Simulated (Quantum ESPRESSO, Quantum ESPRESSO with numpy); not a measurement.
# Band extrema and thermoelectric coefficients of RbCl, part 3 of 3

Wanted: the gap, valleys, effective masses and constant-relaxation-time transport of RbCl.

Quantum ESPRESSO 7.5; DFT PBEsol, scalar-relativistic, plane waves, PseudoDojo norm-conserving pseudopotentials.

So far, gap on the ground-state mesh (eV): step 2 (a first look on a coarse mesh) 4.89.

The database entry behind the starting cell differs from later determinations by our own check (about 0.5 % short), so it need not match the best structure at ambient conditions.

## (5) Effective masses

Central differences along 13 directions give the curvature at each extremum. Two step lengths are used, which the caption names.

Contents of bands.in:

```
 &control
  verbosity = 'high'
    calculation='bands',
    prefix='x',
    outdir='./tmp',
    pseudo_dir='./pseudo',
 /
 &system
  nbnd = 16
    ibrav=0,
    nat=2,
    ntyp=2,
    ecutwfc=58.0,
    occupations='fixed',
 /
 &electrons
  diago_full_acc = .true.
  diago_thr_init = 1.0d-9
    conv_thr=1.0d-12,
    mixing_beta=0.7,
    electron_maxstep=100,
 /
ATOMIC_SPECIES
 Rb     85.4678  Rb.upf
 Cl     35.4500  Cl.upf
CELL_PARAMETERS angstrom
     0.000000000    3.274000000    3.274000000
     3.274000000    0.000000000    3.274000000
     3.274000000    3.274000000    0.000000000
ATOMIC_POSITIONS crystal
 Rb     0.000000000   0.000000000   0.000000000
 Cl     0.500000000   0.500000000   0.500000000
K_POINTS crystal
 106
   0.000000000  0.000000000  0.000000000 1
   0.000000000  0.004168586  0.004168586 1
   0.004168586  0.000000000  0.004168586 1
   0.004168586  0.004168586  0.000000000 1
   0.002947636  0.002947636  0.005895271 1
  -0.002947636  0.002947636  0.000000000 1
   0.002947636  0.005895271  0.002947636 1
  -0.002947636  0.000000000  0.002947636 1
      [... 98 more points cut here ...]
```

On the command line:

```
OMP_NUM_THREADS=1 mpirun -n 4 pw.x -nk 4 -in bands.in > bands.out
```

The program printed:

```text
[banner, memory and clock lines left out]
Program PWSCF v.7.5

     Atomic positions and unit cell read from directory:
     ./tmp/x.save/

     Message from routine setup:
     using ibrav=0 with symmetry is DISCOURAGED, use correct ibrav instead

     G-vector sticks info

     bravais-lattice index     =            0
     lattice parameter (alat)  =       8.7497  a.u.
     unit-cell volume          =     473.6555 (a.u.)^3
     number of atoms/cell      =            2
     number of atomic types    =            2
     number of electrons       =        16.00
     number of Kohn-Sham states=           16
     kinetic-energy cutoff     =      58.0000  Ry
     charge density cutoff     =     232.0000  Ry
     Exchange-correlation= PBESOL
                           (   1   4  10   8   0   0   0)

     celldm(1)=   8.749687  celldm(2)=   0.000000  celldm(3)=   0.000000
     celldm(4)=   0.000000  celldm(5)=   0.000000  celldm(6)=   0.000000

     crystal axes: (cart. coord. in units of alat)
               a(1) = (   0.000000   0.707107   0.707107 )
               a(2) = (   0.707107   0.000000   0.707107 )
               a(3) = (   0.707107   0.707107   0.000000 )

     reciprocal axes: (cart. coord. in units 2 pi/alat)
               b(1) = ( -0.707107  0.707107  0.707107 )
               b(2) = (  0.707107 -0.707107  0.707107 )
               b(3) = (  0.707107  0.707107 -0.707107 )

     PseudoPot. # 1 for Rb read from file:
     ./pseudo/Rb.upf
     Pseudo is Norm-conserving + core correction, Zval =  9.0
     Using radial grid of 2280 points,  6 beta functions with:
                l(1) =   0
                l(2) =   0
                l(3) =   1
                l(4) =   1
                l(5) =   2
                l(6) =   2

     PseudoPot. # 2 for Cl read from file:
     ./pseudo/Cl.upf
     Pseudo is Norm-conserving + core correction, Zval =  7.0
     Using radial grid of 1028 points,  6 beta functions with:
                l(1) =   0
                l(2) =   0
                l(3) =   1
                l(4) =   1
                l(5) =   2
                l(6) =   2

     atomic species   valence    mass     pseudopotential
     Rb                9.00    85.46780     Rb( 1.00)
     Cl                7.00    35.45000     Cl( 1.00)

     48 Sym. Ops., with inversion, found

   Cartesian axes

     site n.     atom                  positions (alat units)
         1        Rb     tau(   1) = (   0.0000000   0.0000000   0.0000000  )
         2        Cl     tau(   2) = (   0.7071068   0.7071068   0.7071068  )

   Crystallographic axes

     site n.     atom                  positions (cryst. coord.)
         1        Rb     tau(   1) = (  0.0000000  0.0000000  0.0000000  )
         2        Cl     tau(   2) = (  0.5000000  0.5000000  0.5000000  )

     number of k points=   106
                       cart. coord. in units 2pi/alat
        k(    1) = (   0.0000000   0.0000000   0.0000000), wk =   0.0188679
        k(    2) = (   0.0058953  -0.0000000   0.0000000), wk =   0.0188679
        k(    3) = (  -0.0000000   0.0058953   0.0000000), wk =   0.0188679
        k(    4) = (  -0.0000000  -0.0000000   0.0058953), wk =   0.0188679
        k(    5) = (   0.0041686   0.0041686   0.0000000), wk =   0.0188679
        k(    6) = (   0.0041686  -0.0041686   0.0000000), wk =   0.0188679
        [...]

                       cryst. coord.
        k(    1) = (   0.0000000   0.0000000   0.0000000), wk =   0.0188679
        k(    2) = (  -0.0000000   0.0041686   0.0041686), wk =   0.0188679
        k(    3) = (   0.0041686  -0.0000000   0.0041686), wk =   0.0188679
        k(    4) = (   0.0041686   0.0041686  -0.0000000), wk =   0.0188679
        k(    5) = (   0.0029476   0.0029476   0.0058953), wk =   0.0188679
        k(    6) = (  -0.0029476   0.0029476  -0.0000000), wk =   0.0188679
        [...]

     Dense  grid:    28325 G-vectors     FFT dimensions: (  45,  45,  45)

     Dynamical RAM for                 wfc:       0.86 MB

     Dynamical RAM for     wfc (w. buffer):       0.86 MB

     Dynamical RAM for           str. fact:       0.86 MB

     Dynamical RAM for           local pot:       0.00 MB

     Dynamical RAM for          nlocal pot:       1.94 MB

     Dynamical RAM for                qrad:       2.45 MB

     Dynamical RAM for          rho,v,vnew:       3.38 MB

     Dynamical RAM for           G-vectors:       1.84 MB

     Dynamical RAM for          h,s,v(r/c):       0.05 MB

     Dynamical RAM for          <psi|beta>:       0.01 MB

     Dynamical RAM for                 psi:       1.73 MB

     Dynamical RAM for                hpsi:       1.73 MB

     Dynamical RAM for      wfcinit/wfcrot:       1.73 MB

     The potential is recalculated from file :
     ./tmp/x.save/charge-density

     Starting wfcs are    9 randomized atomic wfcs +    7 random wfcs

     Band Structure Calculation
     Davidson diagonalization with overlap

     Computing kpt #:     1  of    27 on this pool

     Computing kpt #:     2  of    27 on this pool

     Computing kpt #:     3  of    27 on this pool

     Computing kpt #:     4  of    27 on this pool

     Computing kpt #:     5  of    27 on this pool

     Computing kpt #:     6  of    27 on this pool

     Computing kpt #:     7  of    27 on this pool

     Computing kpt #:     8  of    27 on this pool

     Computing kpt #:     9  of    27 on this pool

     Computing kpt #:    10  of    27 on this pool

     Computing kpt #:    11  of    27 on this pool

     Computing kpt #:    12  of    27 on this pool

     Computing kpt #:    13  of    27 on this pool

     Computing kpt #:    14  of    27 on this pool

     Computing kpt #:    15  of    27 on this pool

     Computing kpt #:    16  of    27 on this pool

[...]
Computing kpt #:    20  of    27 on this pool

     Computing kpt #:    21  of    27 on this pool

     Computing kpt #:    22  of    27 on this pool

     Computing kpt #:    23  of    27 on this pool

     Computing kpt #:    24  of    27 on this pool

     Computing kpt #:    25  of    27 on this pool

     Computing kpt #:    26  of    27 on this pool

     Computing kpt #:    27  of    27 on this pool

     ethr =  1.00E-09,  avg # of iterations = 73.5

     End of band structure calculation

          k = 0.0000 0.0000 0.0000 (  3527 PWs)   bands (ev):

   -22.7701 -10.9042  -6.8227  -6.8227  -6.8227   1.0772   1.0772   1.0772
     5.9674   8.9826   8.9826   8.9826   9.9591   9.9591  13.0164  17.9488

          k = 0.0059-0.0000 0.0000 (  3527 PWs)   bands (ev):

   -22.7701 -10.9043  -6.8227  -6.8227  -6.8227   1.0768   1.0772   1.0772
     5.9680   8.9820   8.9830   8.9830   9.9593   9.9597  13.0174  17.9460

          k =-0.0000 0.0059 0.0000 (  3527 PWs)   bands (ev):

   -22.7701 -10.9043  -6.8227  -6.8227  -6.8227   1.0768   1.0772   1.0772
     5.9680   8.9820   8.9830   8.9830   9.9593   9.9597  13.0174  17.9460

          k =-0.0000-0.0000 0.0059 (  3527 PWs)   bands (ev):

   -22.7701 -10.9043  -6.8227  -6.8227  -6.8227   1.0768   1.0772   1.0772
     5.9680   8.9820   8.9830   8.9830   9.9593   9.9597  13.0174  17.9460

     [... levels at further points cut ...]
          k = 0.0128-0.0128-0.0128 (  3527 PWs)   bands (ev):

   -22.7700 -10.9045  -6.8228  -6.8228  -6.8226   1.0734   1.0759   1.0759
     5.9757   8.9792   8.9868   8.9868   9.9643   9.9643  13.0308  17.9072

     XML data file, pseudopotentials, collected wavefunctions
```

Wall time 20 s (4 MPI ranks of Intel Xeon 6975P-C (Granite Rapids), shared host); peak memory 0.08 GiB.

Numbers from this step:

```
gap                             : 4.890 eV
least direct gap at the extrema : 4.890 eV
```

Principal masses from central differences at 0.008 and 0.03 1/Å; none where several bands meet, where no mass tensor could be fitted or where the gap at the point is too small for a parabola; 0.04 and 0.08 1/Å away from Γ, extrapolated to zero step, since the plane-wave count jumps with k. Band extrema:

| band | point | k1 | k2 | k3 | valleys in the zone | degeneracy | E - E_VBM (eV) | direct gap there (eV) | m1 (m_e) | m2 (m_e) | m3 (m_e) | DOS mass of one valley (m_e) | conductivity mass (m_e) | non-parabolicity (1/eV) |
| --- | --- | --- | --- | --- | --- | --- | --- | --- | --- | --- | --- | --- | --- | --- |
| conduction | Γ | 0 | 0 | 0 | 1 | 1 | 4.89 | 4.89 | 0.416 | 0.416 | 0.416 | 0.416 | 0.416 | - |
| valence | Γ | 0 | 0 | 0 | 1 | 3 | 0 | 4.89 | - | - | - | - | - | - |

Cartesian directions of the cell. Directional masses, by row:

| band | point | branch from the edge | offset from the edge (eV) | m along 100 (m_e) | m along 010 (m_e) | m along 001 (m_e) | m along 110 (m_e) | m along 101 (m_e) | m along 011 (m_e) | m along 111 (m_e) |
| --- | --- | --- | --- | --- | --- | --- | --- | --- | --- | --- |
| conduction | Γ | 1 | 0 | 0.416 | 0.416 | 0.416 | 0.416 | 0.416 | 0.416 | 0.416 |
| valence | Γ | 1 | 0 | 7.68 | 7.68 | 7.68 | 7.66 | 7.66 | 7.66 | 2.74 |
| valence | Γ | 2 | 0 | 7.68 | 7.68 | 7.68 | 2.07 | 2.07 | 2.07 | 2.74 |
| valence | Γ | 3 | 0 | 0.634 | 0.634 | 0.634 | 0.815 | 0.815 | 0.815 | 0.9 |

Band alignment, in eV, zero at the valence-band maximum:

|  | energy (eV) |
| --- | --- |
| conduction Γ | 4.89 |
| valence Γ | 0.00 |
| valence Γ | 0.00 |
| valence Γ | 0.00 |

The refined gap is 4.890 eV, within a few meV of the value on the ground-state mesh. The valence top is threefold here, which spin–orbit coupling would split.

## (6) Transport from the interpolated bands

The bands are interpolated by star functions and summed on a fine mesh. With rigid bands and one relaxation time τ, the Seebeck coefficient is free of τ and the conductivities scale with it.

This step: DFT PBEsol, scalar-relativistic, plane waves, PseudoDojo norm-conserving pseudopotentials (Quantum ESPRESSO with numpy post-processing).

This step gave:

| Item | Value |
| --- | --- |
| hole density-of-states mass at 300 K | 9.3 m_e, all valleys |
| electron density-of-states mass at 300 K | 0.421 m_e, all valleys; rough where light |
| gap used | 4.890 eV |

Rigid bands, constant relaxation time; rows that the mesh does not resolve are left out; x, y and z agree. Transport, by row, the first 40 of 48 rows:

| T (K) | doping (cm^-3, + holes) | mu - E_VBM (eV) | S x (uV/K) | sigma/tau x (1/(Ω m s)) | kappa_e/tau x (W/(m K s)) | S² sigma/tau x (W/(m K² s)) | R_H, B along z (cm³/C) | Lorenz number (1e-8 V²/K²) | conductivity mass (m_e) | minority/majority carriers | mean S with tau ~ 1/DOS (uV/K) |
| --- | --- | --- | --- | --- | --- | --- | --- | --- | --- | --- | --- |
| 300 | -1.00e21 | 5.635 | -14.1 | 5.01e19 | 3.65e14 | 9.96e9 | -0.00617 | 2.43 | 0.563 | 1.50e-95 | -4.8 |
| 300 | -3.00e20 | 5.251 | -29.3 | 1.74e19 | 1.25e14 | 1.50e10 | -0.0208 | 2.4 | 0.486 | 1.40e-88 | -14.9 |
| 300 | -1.00e20 | 5.068 | -58.8 | 6.23e18 | 4.30e13 | 2.15e10 | -0.0624 | 2.3 | 0.452 | 5.20e-85 | -36.1 |
| 300 | -3.00e19 | 4.965 | -117.7 | 1.94e18 | 1.21e13 | 2.68e10 | -0.208 | 2.09 | 0.437 | 9.30e-83 | -84.3 |
| 300 | -1.00e19 | 4.913 | -193.8 | 6.53e17 | 3.83e12 | 2.45e10 | -0.624 | 1.95 | 0.431 | 2.10e-81 | -153.3 |
| 300 | -3.00e18 | 4.873 | -289.8 | 1.97e17 | 1.12e12 | 1.66e10 | -2.08 | 1.89 | 0.429 | 3.30e-80 | -245.9 |
| 300 | -1.00e18 | 4.842 | -382.2 | 6.59e16 | 3.68e11 | 9.62e9 | -6.23 | 1.86 | 0.428 | 3.30e-79 | -337.1 |
| 300 | -1.00e17 | 4.781 | -579.5 | 6.59e15 | 3.66e10 | 2.21e9 | -62.3 | 1.85 | 0.427 | 3.40e-77 | -534 |
| 300 | 1.00e17 | 0.2293 | 991.8 | 8.66e14 | 5.04e9 | 8.52e8 | 51.6 | 1.94 | 3.25 | 3.40e-77 | 916.3 |
| 300 | 1.00e18 | 0.1698 | 793.3 | 8.66e15 | 5.04e10 | 5.45e9 | 5.16 | 1.94 | 3.26 | 3.40e-79 | 717.9 |
| 300 | 3.00e18 | 0.1414 | 698.7 | 2.60e16 | 1.51e11 | 1.27e10 | 1.72 | 1.94 | 3.26 | 3.80e-80 | 623.3 |
| 300 | 1.00e19 | 0.1102 | 595.1 | 8.65e16 | 5.04e11 | 3.06e10 | 0.515 | 1.94 | 3.26 | 3.40e-81 | 519.6 |
| 300 | 3.00e19 | 0.0816 | 500.7 | 2.59e17 | 1.51e12 | 6.50e10 | 0.172 | 1.94 | 3.26 | 3.80e-82 | 425.3 |
| 300 | 1.00e20 | 0.0497 | 398.2 | 8.62e17 | 5.03e12 | 1.37e11 | 0.0515 | 1.95 | 3.27 | 3.30e-83 | 322.7 |
| 300 | 3.00e20 | 0.0193 | 306.8 | 2.56e18 | 1.50e13 | 2.41e11 | 0.0171 | 1.96 | 3.3 | 3.40e-84 | 231.3 |
| 300 | 1.00e21 | -0.0184 | 213.7 | 8.28e18 | 4.91e13 | 3.78e11 | 0.0051 | 1.98 | 3.41 | 2.40e-85 | 138.4 |
| 600 | -1.00e21 | 5.631 | -28.5 | 4.98e19 | 7.18e14 | 4.04e10 | -0.00618 | 2.4 | 0.565 | 1.40e-47 | -10.9 |
| 600 | -3.00e20 | 5.245 | -58.3 | 1.72e19 | 2.38e14 | 5.87e10 | -0.0208 | 2.3 | 0.49 | 8.00e-44 | -32.3 |
| 600 | -1.00e20 | 5.056 | -109.4 | 6.14e18 | 7.77e13 | 7.35e10 | -0.0624 | 2.11 | 0.459 | 9.30e-42 | -74.1 |
| 600 | -3.00e19 | 4.938 | -190.7 | 1.89e18 | 2.21e13 | 6.89e10 | -0.208 | 1.95 | 0.446 | 3.00e-40 | -147.9 |
| 600 | -1.00e19 | 4.864 | -277.8 | 6.37e17 | 7.18e12 | 4.92e10 | -0.624 | 1.88 | 0.442 | 3.80e-39 | -231.7 |
| 600 | -3.00e18 | 4.795 | -378.7 | 1.92e17 | 2.13e12 | 2.75e10 | -2.08 | 1.85 | 0.441 | 4.80e-38 | -331.3 |
| 600 | -1.00e18 | 4.737 | -472.6 | 6.40e16 | 7.08e11 | 1.43e10 | -6.24 | 1.84 | 0.44 | 4.50e-37 | -424.7 |
| 600 | -1.00e17 | 4.617 | -670.6 | 6.40e15 | 7.07e10 | 2.88e9 | -62.4 | 1.84 | 0.44 | 4.50e-35 | -622.5 |
| 600 | 1.00e17 | 0.5279 | 1084 | 6.64e14 | 4.72e9 | 7.79e8 | 57.7 | 1.19 | 4.25 | 4.50e-35 | 1020 |
| 600 | 1.00e18 | 0.4088 | 885.2 | 6.63e15 | 4.72e10 | 5.20e9 | 5.77 | 1.19 | 4.25 | 4.50e-37 | 821.9 |
| 600 | 3.00e18 | 0.352 | 790.5 | 1.99e16 | 1.42e11 | 1.24e10 | 1.92 | 1.19 | 4.25 | 5.00e-38 | 727.2 |
| 600 | 1.00e19 | 0.2897 | 686.8 | 6.63e16 | 4.72e11 | 3.13e10 | 0.577 | 1.19 | 4.25 | 4.50e-39 | 623.5 |
| 600 | 3.00e19 | 0.2328 | 592.2 | 1.99e17 | 1.41e12 | 6.97e10 | 0.193 | 1.19 | 4.25 | 5.00e-40 | 529 |
| 600 | 1.00e20 | 0.1702 | 488.6 | 6.62e17 | 4.70e12 | 1.58e11 | 0.0578 | 1.18 | 4.26 | 4.50e-41 | 425.7 |
| 600 | 3.00e20 | 0.1124 | 394.6 | 1.97e18 | 1.40e13 | 3.07e11 | 0.0193 | 1.18 | 4.28 | 4.90e-42 | 332.3 |
| 600 | 1.00e21 | 0.0468 | 292.7 | 6.45e18 | 4.53e13 | 5.52e11 | 0.00583 | 1.17 | 4.37 | 4.10e-43 | 232.8 |
| 900 | -1.00e21 | 5.624 | -42.9 | 4.95e19 | 1.06e15 | 9.13e10 | -0.00618 | 2.37 | 0.569 | 1.80e-31 | -16.8 |
| 900 | -3.00e20 | 5.233 | -85.3 | 1.70e19 | 3.36e14 | 1.24e11 | -0.0208 | 2.19 | 0.496 | 9.40e-29 | -50.7 |
| 900 | -1.00e20 | 5.034 | -149.4 | 6.02e18 | 1.09e14 | 1.34e11 | -0.0625 | 2.01 | 0.468 | 3.70e-27 | -107 |
| 900 | -3.00e19 | 4.894 | -239.4 | 1.85e18 | 3.15e13 | 1.06e11 | -0.208 | 1.89 | 0.457 | 7.50e-26 | -192.1 |
| 900 | -1.00e19 | 4.795 | -329.8 | 6.21e17 | 1.04e13 | 6.75e10 | -0.625 | 1.85 | 0.454 | 8.10e-25 | -280.6 |
| 900 | -3.00e18 | 4.697 | -431.9 | 1.87e17 | 3.09e12 | 3.48e10 | -2.08 | 1.84 | 0.453 | 9.60e-24 | -382.1 |
| 900 | -1.00e18 | 4.61 | -526.2 | 6.23e16 | 1.03e12 | 1.72e10 | -6.25 | 1.83 | 0.452 | 8.80e-23 | -476.1 |
| 900 | -1.00e17 | 4.431 | -724.4 | 6.23e15 | 1.03e11 | 3.27e9 | -62.5 | 1.83 | 0.452 | 8.80e-21 | -674.2 |

Mean of the diagonal. Seebeck coefficient against p-type doping:

| p-type doping (cm^-3) | 300 K (μV/K) | 600 K (μV/K) | 900 K (μV/K) |
| --- | --- | --- | --- |
| 1.0e17 | 992 | 1084 | 1118 |
| 1.0e18 | 793 | 885 | 919 |
| 3.0e18 | 699 | 790 | 825 |
| 1.0e19 | 595 | 687 | 721 |
| 3.0e19 | 501 | 592 | 626 |
| 1.0e20 | 398 | 489 | 522 |
| 3.0e20 | 307 | 395 | 428 |
| 1.0e21 | 214 | 293 | 324 |

The density of states has structure finer than the step of the table below, so its rows give means over 0.25 eV, whole bins alone (the curve runs from -1.5 to 6.38 eV). Peaks (eV: height): -0.580: 6.01, -0.300: 21.9.

Table of density of states by energy, zero at the valence-band maximum; means over each step:

| energy (eV) | density of states (states/eV/cell) |
| --- | --- |
| -1.25 | 0 |
| -1.00 | 0.0887 |
| -0.75 | 3.08 |
| -0.50 | 4.20 |
| -0.25 | 14.2 |
| 0.00 | 2.44 |
| 0.25 | 0 |
| 0.50 | 0 |
| 0.75 | 0 |
| 1.00 | 0 |
| 1.25 | 0 |
| 1.50 | 0 |
| 1.75 | 0 |
| 2.00 | 0 |
| 2.25 | 0 |
| 2.50 | 0 |
| 2.75 | 0 |
| 3.00 | 0 |
| 3.25 | 0 |
| 3.50 | 0 |
| 3.75 | 0 |
| 4.00 | 0 |
| 4.25 | 0 |
| 4.50 | 0 |
| 4.75 | 3.3e-4 |
| 5.00 | 0.0419 |
| 5.25 | 0.0929 |
| 5.50 | 0.139 |
| 5.75 | 0.185 |
| 6.00 | 0.269 |
| 6.25 | 0.646 |

Settings: bands on 18×18×18 points, 1247 star functions (5 a point), sums on 108×108×108; no shift of the gap.

The thermal density-of-states mass of electrons, 0.42 mₑ, agrees with 0.42 mₑ from the curvature and the valley count.

## (7) Results

```
gap                                                      : 4.890 eV, direct
valence-band maximum                                     : Γ
conduction-band minimum                                  : Γ
electron masses (mₑ)                                     : 0.416, 0.416, 0.416
hole masses along [100], from the top branch down (mₑ)   : 7.68, 7.68, 0.634
hole masses along [111], from the top branch down (mₑ)   : 2.74, 2.74, 0.9
Seebeck coefficient at 300 K, n-type 1e19 cm⁻³ (x, y, z) : -194, -194, -194 µV/K
Seebeck coefficient at 300 K, p-type 1e19 cm⁻³ (x, y, z) : 595, 595, 595 µV/K
```

RbCl has a direct gap of 4.89 eV at this level, from Γ to Γ, with conductivity masses of 0.42 mₑ (from the curvature) for electrons and 3.3 mₑ (thermal average) for holes. The conduction valley is nearly isotropic. The valence top is 3-fold degenerate, so holes have several branches whose masses depend on direction. Spin–orbit coupling, left out here, would split a branch off, which lowers the hole density of states and the p-type Seebeck coefficient. At 1e20 cm⁻³ and 300 K the power factor over τ is larger for holes, by a factor of 6.4; equal relaxation times are assumed, which favours heavy bands. Between 1e17 and 1e18 cm⁻³ the Seebeck coefficient of holes falls by 198 µV/K, the (k/e) ln 10 = 198 µV/K a decade of a non-degenerate gas. Holes in wide-gap halides tend to trap themselves and hop, and such crystals are hard to dope, so the p-type rows are formal. Semilocal functionals usually give gaps that are too small, and light masses that are too light along with them. Spin–orbit coupling is left out, which can shift and split bands of the heavier elements.

[Launcher and loader lines and one remark on files are left out of these logs.]

[Logs are printed without paths, hosts, clocks, repeated set-up lines and the standing remarks that a program may print on its own settings, such as how far it seeks lower states.]

[Hosts, paths, dates, database ids (printed as entryN), source tags and the programs' standing remarks are cut or masked in the printed files.]
